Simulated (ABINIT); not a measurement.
# A GW chain in ABINIT: CsI (Pm-3m), part 3 of 3

Aim: the G0W0 gap of CsI (Pm-3m) on PBE with spin-orbit coupling, step by step.

ABINIT 10.8.3; PBE and many-body steps on it, plane waves. Known limits of the many-body steps: not at the basis limit; screening head approximate.

So far. Step 4 (Empty states on the mesh, 4×4×4 mesh, 204 bands): On this mesh the gap is 3.638 eV. Step 5 (Screening, 4×4×4 mesh, 186 bands, screening to 119.7 eV): Local fields lower ε∞ by 16 %.

## (6) Self-energy, 4×4×4 mesh, 186 bands, screening to 119.7 eV

The self-energy is evaluated for the states that the input lists, and the levels follow from it, in one-shot runs by the linearised quasiparticle equation.

This step: G0W0 on PBE with spin-orbit coupling, plane waves, norm-conserving pseudopotentials.

Input file run.abi:

```
acell 3*1.0 Angstrom
rprim 
  4.566700000000 0.000000000000 0.000000000000
  0.000000000000 4.566700000000 0.000000000000
  0.000000000000 0.000000000000 4.566700000000
ntypat 2
znucl 55 53
natom 2
typat 1 2
xred 
  0.000000000000 0.000000000000 0.000000000000
  0.500000000000 0.500000000000 0.500000000000
pp_dirpath "pseudos"
pseudos "Cs.upf, I.upf"
ecut 31
nspinor 2
ngkpt 4 4 4
nshiftk 1
shiftk 0 0 0
kptopt 1
chksymbreak 0
istwfk *1
occopt 1
irdwfk 1
optdriver 4
nband 186
gwcalctyp 0
ecutsigx 31
symsigma 0
nkptgw 1
kptgw 
  0.0000000000 0.0000000000 0.0000000000
bdgw 
  13 22
ecuteps 4.4
irdscr 1
ppmodel 1
indata_prefix "in"
outdata_prefix "out"
tmpdata_prefix "tmp"
```

Started as:

```
> OMP_NUM_THREADS=1 mpirun -n 8 abinit run.abi > log
```

Numbers of over 12 decimals in the logs are rounded to 6 here.

The program printed:

```text
.Version 10.8.3 of ABINIT. v10.8.2 released Aug 2026.

 Symmetries : space group Pm -3 m (#221); Bravais cP (primitive cubic)
[... echo of the input left out ...]
== DATASET  1 ==================================================================
-   mpi_nproc: 8, omp_nthreads: 1 (-1 if OMP is not activated)

--- !DatasetInfo
iteration_state: {dtset: 1, }
dimensions: {natom: 2, nkpt: 10, mband: 186, nsppol: 1, nspinor: 2, nspden: 1, mpw: 5400, }
cutoff_energies: {ecut:  31.0, pawecutdg:  -1.0, }
electrons: {nelect:   1.60000000E+01, charge:   0.00000000E+00, occopt:   1.00000000E+00, tsmear:   1.00000000E-02, }

 SIGMA: Calculation of the GW corrections

 Based on a program developped by R.W. Godby, V. Olevano, G. Onida, and L. Reining.
 Incorporated in ABINIT by V. Olevano, G.-M. Rignanese, and M. Torrent.
.Using double precision arithmetic ; gwpc =  8

[... cell and pseudopotentials left out ...]
--------------------------------------------------------------------------------

 ==== K-mesh for the wavefunctions ====
 Number of points in the irreducible wedge :    10
[... list of points left out ...]
 Together with 48 symmetry operations and time-reversal symmetry
 yields    64 points in the full Brillouin Zone.

 ==== Q-mesh for screening function ====
 Number of points in the irreducible wedge :    10
[... list of points left out ...]
 Together with 48 symmetry operations and time-reversal symmetry
 yields    64 points in the full Brillouin Zone.

 vcoul_init : cutoff-mode = AUXILIARY_FUNCTION
 q-points for optical limit:   1
     1)      0.000010    0.000020    0.000030
 setmesh: FFT mesh size selected  =    45x   45x   45
          total number of points  =        91125

 Number of electrons calculated from density =   16.0000; Expected =   16.0000
 average of density, n =  0.024895
 r_s =    2.1245
 omega_plasma =   15.2200 [eV]

 === KS Band Gaps ===
  >>>> For spin  1
   Minimum direct gap =   3.6383 [eV], located at k-point      :   0.0000  0.0000  0.0000
   Fundamental gap    =   3.6383 [eV], Top of valence bands at :   0.0000  0.0000  0.0000
                                       Bottom of conduction at :   0.0000  0.0000  0.0000
 SIGMA fundamental parameters:
 PLASMON POLE MODEL  1
 number of plane-waves for SigmaX                 5257
 number of plane-waves for SigmaC and W            257
 number of plane-waves for wavefunctions          5257
 number of bands                                   186
 number of independent spin polarizations            1
 number of spinorial components                      2
 number of k-points in IBZ                          10
 number of q-points in IBZ                          10
 number of symmetry operations                      48
 number of k-points in BZ                           64
 number of q-points in BZ                           64
 number of frequencies for dSigma/dE                 9
 frequency step for dSigma/dE [eV]                0.25
 number of omega for Sigma on real axis              0
 max omega for Sigma on real axis  [eV]           0.00
 zcut for avoiding poles [eV]                     0.10

 EPSILON^-1 parameters (SCR file):
 dimension of the eps^-1 matrix on file            257
 dimension of the eps^-1 matrix used               257
 number of plane-waves for wavefunctions          5257
 number of bands                                   186
 number of q-points in IBZ                          10
 number of frequencies                               2
 number of real frequencies                          1
 number of imag frequencies                          1

 matrix elements of self-energy operator (all in [eV])

 Perturbative Calculation

--- !SelfEnergy_ee
iteration_state: {dtset: 1, }
kpoint     : [   0.000,    0.000,    0.000, ]
spin       : 1
KS_gap     :    3.638
QP_gap     :    5.381
Delta_QP_KS:    1.742
data: !SigmaeeData |
     Band     E0 <VxcDFT>   SigX SigC(E0)      Z dSigC/dE  Sig(E)    E-E0       E
       13   1.627 -11.095 -14.030   1.499   0.805  -0.242 -12.251  -1.156   0.470
       14   1.627 -11.095 -14.055   1.508   0.805  -0.242 -12.264  -1.169   0.458
       15   1.627 -11.095 -14.045   1.505   0.805  -0.242 -12.258  -1.163   0.463
       16   1.627 -11.095 -14.014   1.495   0.805  -0.242 -12.241  -1.146   0.481
       17   5.265  -6.878  -3.184  -2.988   0.844  -0.185  -6.281   0.596   5.861
       18   5.265  -6.878  -3.184  -2.988   0.844  -0.185  -6.281   0.596   5.861
       19   5.569  -6.930  -3.250  -2.915   0.840  -0.191  -6.288   0.642   6.211
       20   5.569  -6.930  -3.250  -2.915   0.840  -0.191  -6.288   0.642   6.211
       21   5.569  -6.930  -3.250  -2.915   0.840  -0.191  -6.288   0.642   6.211
       22   5.569  -6.930  -3.252  -2.913   0.840  -0.191  -6.288   0.642   6.211

== END DATASET(S) ==============================================================
================================================================================

 -outvars: echo values of variables after computation  --------
           etotal      0.0000000000E+00
            nband         186
             nkpt          10
          spgroup         221
 [... the other variables as echoed above ...]

 Calculation completed.
```

It took 68 s on 8 MPI ranks of AMD EPYC 9B45 (Zen 5), shared host; peak memory 3.1 GiB.

This step gave:

```yaml
g0w0_gap_on_the_points_computed: 5.38 eV
starting_gap_on_the_mesh: 3.638 eV
k_of_the_valence_top: 0, 0, 0
k_of_the_conduction_bottom: 0, 0, 0
z_at_the_valence_top: 0.805
z_at_the_conduction_bottom: 0.844
least_direct_g0w0_gap_on_the_computed_points: 5.38 eV
```

The gap on the mesh goes from 3.64 eV to 5.38 eV, a correction of +1.74 eV.

Limits: finite bands, cutoff and mesh; screening head approximate. v1 is the top filled band, c1 the lowest empty one. Levels before and after the correction, in eV, zero at the valence-band top of each column:

|  | conduction bottom | valence top |
| --- | --- | --- |
| Kohn-Sham | 3.64 | 0.00 |
| G0W0 | 5.38 | 0.00 |

|  | level | energy (eV) |
| --- | --- | --- |
| Kohn-Sham | Γ v4 | 0.000 |
| Kohn-Sham | Γ v3 | 0.000 |
| Kohn-Sham | Γ v2 | 0.000 |
| Kohn-Sham | Γ v1 | 0.000 |
| Kohn-Sham | Γ c1-c2 | 3.638 |
| Kohn-Sham | Γ c3-c6 | 3.942 |
| G0W0 | Γ v4 | -0.011 |
| G0W0 | Γ v3 | -0.023 |
| G0W0 | Γ v2 | -0.018 |
| G0W0 | Γ v1 | 0.000 |
| G0W0 | Γ c1-c2 | 5.380 |
| G0W0 | Γ c3-c6 | 5.730 |

## (7) Where the time went

Times are wall times on 8 MPI ranks of AMD EPYC 9B45 (Zen 5), shared host, good to a factor of about two.

| step | time | share | memory (GiB) |
| --- | --- | --- | --- |
| ground state | 20 s | 6 % | 0.74 |
| bands along the symmetry lines | 31 s | 9 % | 0.75 |
| empty states on the mesh | 3.1 min | 52 % | 0.96 |
| screening | 51 s | 14 % | 3.7 |
| self-energy | 68 s | 19 % | 3.1 |

## (8) Results

| Item | Value |
| --- | --- |
| PBE gap | 3.64 eV, direct |
| G0W0 gap on the mesh | 5.38 eV |
| GW settings | 4×4×4 mesh, 186 bands, screening to 119.7 eV, Godby-Needs plasmon pole |
| known limits | not at the basis limit; screening head approximate |

**Reading.** G0W0 moves the gap on the mesh from 3.64 eV to 5.38 eV (+1.74 eV), with Z of 0.81 and 0.84 at the edges. Local fields lower the RPA ε∞ on this mesh from 3.36 to 2.82. Only 1 of the mesh's irreducible points was corrected, so a valley elsewhere could overtake. The dearest step here is «empty states on the mesh». Bands and cutoff are finite, so the gap is not at the basis limit. The miss can reach some tenths of an eV and take either sign; the mesh is an error of its own. In the G0W0 run levels were corrected at 1 k point alone, so a gap called «on the mesh» is the least over those, and an edge elsewhere would be missed. The long-wavelength limit of the screening leaves out the non-local commutator, which shifts ε∞.

[Paths, hosts, dates, memory and timing lines, banners, echoed tables and standing remarks are left out of the program output.]

[Logs are printed without paths, hosts, clocks, repeated set-up lines and the standing remarks that a program may print on its own settings, such as how far it seeks lower states.]

[Runs of the session that timed out or met a known fault of the program may be left out.]

[Hosts, paths, dates, database ids (printed as entryN), source tags and the programs' standing remarks are cut or masked in the printed files.]

[G0W0 gaps are taken among the corrected bands and points alone; a level outside them can change the order at an edge.]

[Where the unnamed code stands beside ABINIT at settings called matched, ABINIT's density can come from a denser mesh and the files from another edition; pairs whose starting gaps differed by over 0.03 eV were left out, so agreement reads better than it is.]
